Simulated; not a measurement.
# BP (F-43m): Cs_B, q = −2, part 2 of 2

Wanted: the geometry of Cs_B at charge −2 in BP (F-43m), and the states that it brings. We take a cell of 54 host atoms with 1 B taken out and 1 Cs put in.

Plane-wave PAW DFT, r2SCAN; relaxation and single points of a defect supercell at fixed charge in a uniform background.

So far: The structure; Relaxation, r2SCAN.

## Step 3: Single point on the relaxed structure

Level of this step: plane-wave PAW DFT, r2SCAN; single point of a charged defect supercell on the structure relaxed with r2SCAN; PAW set soft_1.

This run also reports how far each state near the gap is spread.

Input file qm2.point/input.yaml:

```yaml
crystal:
  checkpoint: "../qm2.relax.run"
  host: checkpoint
total_charge: -2
basis:
  ecutwfc: 500
  xc_grid: 2
hamiltonian:
  xc: r2scan
  pseudopotentials: { kind: paw, paw: { folder: soft_1 } }
kpoints:
  mp_grid: { grid: [2, 2, 2], shift: [0.5, 0.5, 0.5] }
scf:
  occupations: { method: fixed }
  max_iter: 80
output:
  forces: true
  eigenvalues: true
  charged_corrections:
    epsilon: 9.31
    static_epsilon: 9.42
    defect_position: [0.666667, 0.333333, 0.666667]
  eigenstates: { localisation: true }
  populations: true
  band_densities: [{ bands: [v1, v1] }, { bands: [c1, c1] }]
  write_density: true
  write_potential: true
  volumetric_format: npy
checkpoint:
  read: "../qm2.relax.run"
  write: "../qm2.point.run"
  compress: false
  write_wavefunctions: false
  write_every: 100000
```

Command:

```console
> dft run input.yaml --threads 4 --pin off --max-ram 7536MiB --backend cpu --events-out ev --progress --plain --runs-dir out
```

Numbers of over 12 decimals in the logs are rounded to 6 here.

The log of the run:

```text
[...]
Warning: at least one further symmetry operation maps every atom of the structure, as the run holds it, onto an atom to within 3.15e-5 (fractional), and is not used: no operation is sought that the atoms, as the run holds them, miss by more than 2.00e-5, [...]
crystal.checkpoint: the structure is that of <dir>, a `relax` run, at its step 10: its result, under r2scan at a charge of -2 e; 54 atoms read, 0 with a starting moment; crystal.structure_sha256 for this input is
[...]
Crystal: 54 atoms, lattice volume = 630.129 Å³
Basis set: ecut = 500 eV, 16049 PW (Γ), exchange–correlation on 144×144×144 points (8 copies of the dense FFT grid, shifted against one another)
Bands: 166, of which v1, the nominal top of the filled ones, is band 112 counted from 1 (111 counted from 0)
Symmetry: 1 space group operations
[...]
k-points: 4 of 8 (time reversal used)
[...]
SCF iter   1: F=—  HF=-30246.605485 eV  |F-HF|=—  |Δ(HF+E_count)|=         —  Δρ=1.10e-6  dr2=5.37e-9  dr2_τ=8.11e-11  ethr=7.61e-12  ⟨swp⟩=3.0  Hψ=1549  notcnv=0
[...]
SCF iter   2: F=-30246.605485 eV  HF=-30246.605485 eV  |F-HF|=1.46e-9  |Δ(HF+E_count)|=   2.33e-9  Δρ=6.86e-7  dr2=2.11e-9  dr2_τ=3.01e-11  ethr=2.40e-12  ⟨swp⟩=8.0  Hψ=3043  notcnv=0
SCF 1 converged in 2 iterations: F = -30246.605485 eV  dr2 = 2.11e-9
[...]
SCF converged after 2 iterations
Free energy (F): -30246.605485 eV
[...]
Internal energy: -30246.605485 eV  (E = F + TS)
E sigma→0 (E₀):  -30246.605485 eV
Fermi energy:    10.791027 eV
[...]
--- Forces (eV/Å), atoms counted from 1 ---
  atom   1  B     -0.00007432     0.00038828    -0.00012494
  atom   2  P     -0.00048797    -0.00288048     0.00000656
  [... 2 atoms left out ...]
  atom   5  B      0.00023235     0.00037989    -0.00024951
  [... 16 atoms left out ...]
  atom  22  P     -0.00166266    -0.00135708    -0.00196806
  [... 1 atom left out ...]
  atom  24  P     -0.00240493    -0.00200334     0.00534600
  [... 3 atoms left out ...]
  atom  28  P     -0.00084435     0.00483316    -0.00164932
  atom  29  B     -0.00171164    -0.00030758    -0.00027609
  [... 7 atoms left out ...]
  atom  37  B     -0.00039441    -0.00024094     0.00069282
  [... 2 atoms left out ...]
  atom  40  P      0.00380783    -0.00027049    -0.00075210
  atom  41  B      0.00046589    -0.00136199     0.00014843
  [... 3 atoms left out ...]
  atom  45  B     -0.00020830    -0.00056596    -0.00143759
  [... 1 atom left out ...]
  atom  47  Cs     0.00527676     0.00379916     0.00232797
  [... 7 atoms left out ...]
  max |Σ_I F_I| component: 5.95e-4 eV/Å
--- Charged-cell corrections in eV (Makov–Payne, q = -2.000 e, ε = 9.310 of the electrons, 9.420 with the ions) ---
[...]
E_corr1          = +1.042146  (monopole, q²α_M/2εL)
  F Makov-Payne    = n/a  (the rows are of the electrons' constant alone; dft place-levels tells what screens the charge)
[...]
--- Band table (eV) ---
[...]
[... further k-points left out ...]
--- Löwdin populations: 54 sites ---
  site symbol       q [e]
     0      B      3.6651
     1      P      4.2232
  [... 2 atoms left out ...]
     4      B      3.7469
  [... 16 atoms left out ...]
    21      P      4.6486
  [... 1 atom left out ...]
    23      P      4.6623
  [... 3 atoms left out ...]
    27      P      4.6624
    28      B      3.7483
  [... 7 atoms left out ...]
    36      B      3.7469
  [... 2 atoms left out ...]
    39      P      4.6624
    40      B      3.7483
  [... 3 atoms left out ...]
    44      B      3.7484
  [... 1 atom left out ...]
    46     Cs      8.0165
  [... 7 atoms left out ...]
  spilling = 0.010915 (of n_electrons = 224.000000)
--- Band densities, each state counted as filled ---
  window                                       electrons  max residual (eV)  cut levels
  bands: [v1, v1]                               2.000000             2.4e-9           1
  bands: [c1, c1]                               2.000000             1.2e-5           1
```

The job ended after 21 s (4 threads of Arm Neoverse V2, shared host; peak memory 2.7 GiB; 81 s of CPU time).

From eigenstates.tsv, first k-point; energies on the run's zero. The participation number counts the atoms that a state is spread over, of 54; bands count from 0.

```tsv
spin	band	energy (eV)	occupation	participation	largest share on	share
both	106	9.100	2.00	47.9	P28	0.04
both	107	9.100	2.00	48.0	P24	0.03
both	108	9.112	2.00	14.5	P24	0.14
both	109	10.072	2.00	12.1	P22	0.25
both	110	10.294	2.00	21.8	P28	0.12
both	111	10.294	2.00	21.8	P40	0.15
both	112	11.515	0.00	49.5	P24	0.03
both	113	11.515	0.00	49.5	P28	0.03
both	114	11.650	0.00	49.1	P14	0.04
both	115	11.824	0.00	43.9	P48	0.04
both	116	11.824	0.00	43.9	P48	0.04
```

Under r2SCAN at the first k-point of a 2×2×2 shifted mesh, the highest filled state is spread over 22 of 54 atoms, and the lowest empty one, 1.22 eV above it, is spread over 49 of 54 atoms.

Valence electrons by atom (Löwdin), nearest atoms first, with the excess over far atoms of the same element, which can also hold differences between inequivalent host sites (the log counts sites from 0):

```tsv
atom	distance from the centre (Å)	electrons	excess
Cs47	0.01	8.016	-
P24	2.78	4.662	0.387
P40	2.78	4.662	0.387
P28	2.79	4.662	0.387
P22	2.79	4.649	0.374
B41	3.24	3.748	0.087
B37	3.25	3.747	0.085
B5	3.25	3.747	0.085
```

Smooth density of the highest filled band in the ac plane at fractional y = 0.333, through the centre, with atoms of B and Cs within 0.45 Å of it.

Ten steps, logarithmic in the rise over the least value, from '_' (-0.22 × 1e-2 Å⁻³) to '@' (4.46 × 1e-2 Å⁻³), each cell a mean:
```
==++======++++++**##****************++++++++++++======
========++++**************########**++==++++**++++====
==========++********++++++**######**++======++**++++==
====--========++++++++====++++******++==--====++****++
==================++++====++++++++++++====--====++**++
==========++**++==++++++++++****++======------====++++
++========++####******++++++**##**======--==========++
++****++==++##%%##**##**++++****++__::======++++++++++
**######**==**%%%%##******++++++++==__====++++********
****######**++**####++++++++++====++++****++**######**
++==++**####**++****++==++++++====++**##**++++**####**
++++++==++****++++========++++++++++++****++++++####**
++++**++====++**++==========++++++++++++++++==++******
++++++++++==++++++==============++****++++++==++++****
++++++======++++++++==========++++**##**++++++++++****
##%%##**====++++++++++======++**##**##**++++++++****##
##@@@@%%##++++****++++++++++++**##%%%%**++==++********
**@@@@@@%%**++++++++++++****++++**%%%%##**====++****++
++**##%%##++++++++======++******++++******++====****++
====++++==++####++========++**####++====++======++++==
==--==--==**%%%%##++==++++==++##%%##++============++==
==------==**%%@@@@##==++**++==**####**================
==------==++##@@@@%%++==++**++++####**========--====++
============++######**++++++++++****++++==============
```
Columns run along a (9.6 Å), rows up along c (9.6 Å). Atoms in or near the plane, at fractional coordinates: B at (0.00, 0.00), B at (0.00, 0.33), B at (0.00, 0.67), B at (0.33, 0.00), B at (0.33, 0.33), B at (0.33, 0.67), B at (0.67, 0.00), B at (0.67, 0.33), Cs at (0.67, 0.67).

Smooth density of the lowest empty band in the ac plane at fractional y = 0.333, through the centre, with atoms of B and Cs within 0.45 Å of it.

Values in units of 1e-2 Å⁻³, 13 rows by 16 columns, each cell a mean:
```
0.3 0.3 0.3 0.4 0.3 0.4 0.6 0.2 0.2 0.3 0.6 0.6 0.4 0.4 0.3 0.1
0.3 0.4 0.5 0.6 0.5 0.4 0.3 0.1 0.1 0.2 0.3 0.4 0.3 0.4 0.5 0.3
0.3 0.3 0.5 0.5 0.4 0.6 0.4 0.2 0.1 0.2 0.2 0.1 0.1 0.2 0.4 0.4
0.3 0.2 0.3 0.5 0.5 1.1 1.0 0.3 0.1 0.1 0.1 0.1 0.1 0.2 0.5 0.6
0.4 0.3 0.2 0.3 0.6 0.7 1.1 0.4 0.2 0.1 0.0 0.0 0.2 0.2 0.4 0.6
0.4 0.4 0.5 0.4 0.3 0.5 0.6 0.6 0.5 0.4 0.2 0.1 0.2 0.1 0.2 0.3
0.5 0.5 0.4 0.4 0.3 0.4 0.7 1.0 0.9 0.5 0.3 0.2 0.2 0.1 0.1 0.2
0.6 0.6 0.5 0.4 0.3 0.4 0.5 0.7 0.8 0.6 0.9 0.9 0.4 0.2 0.3 0.5
0.4 0.3 0.4 0.4 0.4 0.3 0.4 0.4 0.4 0.5 0.7 1.2 0.8 0.5 0.4 0.4
0.4 0.2 0.1 0.4 0.4 0.4 0.4 0.2 0.3 0.3 0.5 0.6 0.3 0.5 0.5 0.3
0.3 0.3 0.1 0.1 0.3 0.4 0.4 0.4 0.6 0.4 0.2 0.4 0.5 0.6 0.5 0.4
0.4 0.4 0.3 0.2 0.2 0.3 0.5 0.5 0.4 0.5 0.2 0.2 0.3 0.4 0.3 0.2
0.6 0.5 0.4 0.3 0.4 0.4 0.6 0.6 0.4 0.4 0.4 0.3 0.3 0.3 0.3 0.3
```
Columns run along a (9.6 Å), rows up along c (9.6 Å). Atoms in or near the plane, at fractional coordinates: B at (0.00, 0.00), B at (0.00, 0.33), B at (0.00, 0.67), B at (0.33, 0.00), B at (0.33, 0.33), B at (0.33, 0.67), B at (0.67, 0.00), B at (0.67, 0.33), Cs at (0.67, 0.67).

Valence density in the ac plane at fractional y = 0.333, through the centre, with atoms of B and Cs within 0.45 Å of it. It is the smooth field of the valence electrons, not physical close to the nuclei.

Ten even steps from '_' (-0.1 e/Å³) to '@' (1.1 e/Å³), each cell a mean:
```
++****++====++****++****++====++****++****++====++****
++++++****++++****++======------======++++****++++****
------==++++++++++----::::::::::::::::::--==++++++++++
::....::--==++++==--........::::::::......::--==++++==
--........--++**++--........::======::........--++**++
==::......::==****==::......==##@@@@##==::....::==****
++==::....::==****++--::....==@@@@**%%%%++::....--++**
==**++------==**++==++--::..--##@@..__##%%==....--++++
++**##**++++++####++**++--::::==@@**..++@@**::::--==**
**++******++******++****++--::::++%%@@@@@@**--::--==++
====--==++++++++++==--======--::::--**####==::::--====
==--::::--==**++==--::::--====--::::::::--::..::::====
==--::....--++**++--....::--======::............::==++
++--::....::==****==::....::--++++==--..........--==**
**==--::..::--++**++--::....::==****++--::....::--++**
==**==--::--==++++==++==--::--==**++==++==--::--==++++
++**##++====++****++****++====++**##++****++++==++****
++********++******++++++****++++******++******++++****
==----==++++++++++------==++++++**++==----==++++++++++
::::..::--++**++==::::..::--==++**==--::..::--==++++==
--........--++**++--......::--++**++--........--++**++
==::......::==****==::::..::::==****==::......::==****
++--::....::==**##**==--::::--==**##**==::....::--++**
==++==--::--==**++==**++======++**++==++==--::--==++++
```
Columns run along a (9.6 Å), rows up along c (9.6 Å). Atoms in or near the plane, at fractional coordinates: B at (0.00, 0.00), B at (0.00, 0.33), B at (0.00, 0.67), B at (0.33, 0.00), B at (0.33, 0.33), B at (0.33, 0.67), B at (0.67, 0.00), B at (0.67, 0.33), Cs at (0.67, 0.67).

From the caveats of place-levels on the r2SCAN run of this state at a 2×2×2 shifted mesh, each cut to its opening words:

- charge −2: how wide its charge is, is not read beside other atoms or cores, and a band state would take no correction
- charge −2: a band-filling correction moves a carrier to the host's band edge, which changes its energy by -0.094 eV
- charge −2: its alignment with the host at atomic sites is doubtful: the mean over the far sites moves by +0.1983 eV from their farther parts to their nearer, more than [...]

## Step 4: Summary of results

```
charge                                                                 : −2
total moment                                                           : none, the run has no spin polarisation
energy gained in the first finished relaxation of this state as set up : 20.53 eV, from the randomly displaced start
largest displacement from the ideal sites                              : 0.83 Å
neighbours of Cs47                                                     : P 2.78, P 2.79, P 2.79, P 2.79, B 3.24, B 3.24, B 3.24, B 3.25, B 3.25, B 3.25, B 3.25, B 3.25, B 3.25, B 3.25 Å
move of Cs47 off its site                                              : 0.01 Å
highest filled state at the first k-point                              : spread over 22 of 54 atoms
lowest empty state at the first k-point                                : 1.22 eV above it, spread over 49 of 54 atoms
```

**Reading.** At charge −2 the cell relaxes by 20.53 eV from its start (a figure that depends in part on that start) in its first finished relaxation; after the last one (r2SCAN) atoms stand up to 0.83 Å from the ideal sites; at the first k-point the highest filled state is spread over 22 of 54 atoms and the lowest empty one lies 1.22 eV above it. place-levels (r2SCAN) holds charge −2 at 0 μB (lowest) and 2 μB (0.81 eV over the lowest), and puts (−1/−2) at 1.48 eV (with band filling) above the valence top, with a gap of 1.41 eV. The energy fell by 20.525 eV from the randomly displaced start; against the sites as typed, P22 ends farthest off, by 0.83 Å. Under r2SCAN at a 2×2×2 shifted mesh, the place-levels run that reads this state adds a band-filling term of -0.09 eV, which it does where it finds carriers beyond a band edge of the host. Keep in mind: r2SCAN makes the gap too small and tends to spread out bound carriers; spin–orbit coupling, which can matter with heavy atoms, is left out.

[Logs are printed without paths, hosts, clocks, repeated set-up lines and the standing remarks that a program may print on its own settings, such as how far it seeks lower states.]

[Hosts, paths, dates, database ids (printed as entryN), source tags and the programs' standing remarks are cut or masked in the printed files.]

[A defect's name tells the site on which it was built; relaxed atoms can leave that site.]

[For some hosts the program warned that the k-mesh of the response run may be too coarse for force constants and the static dielectric constant; such warnings are not shown here.]
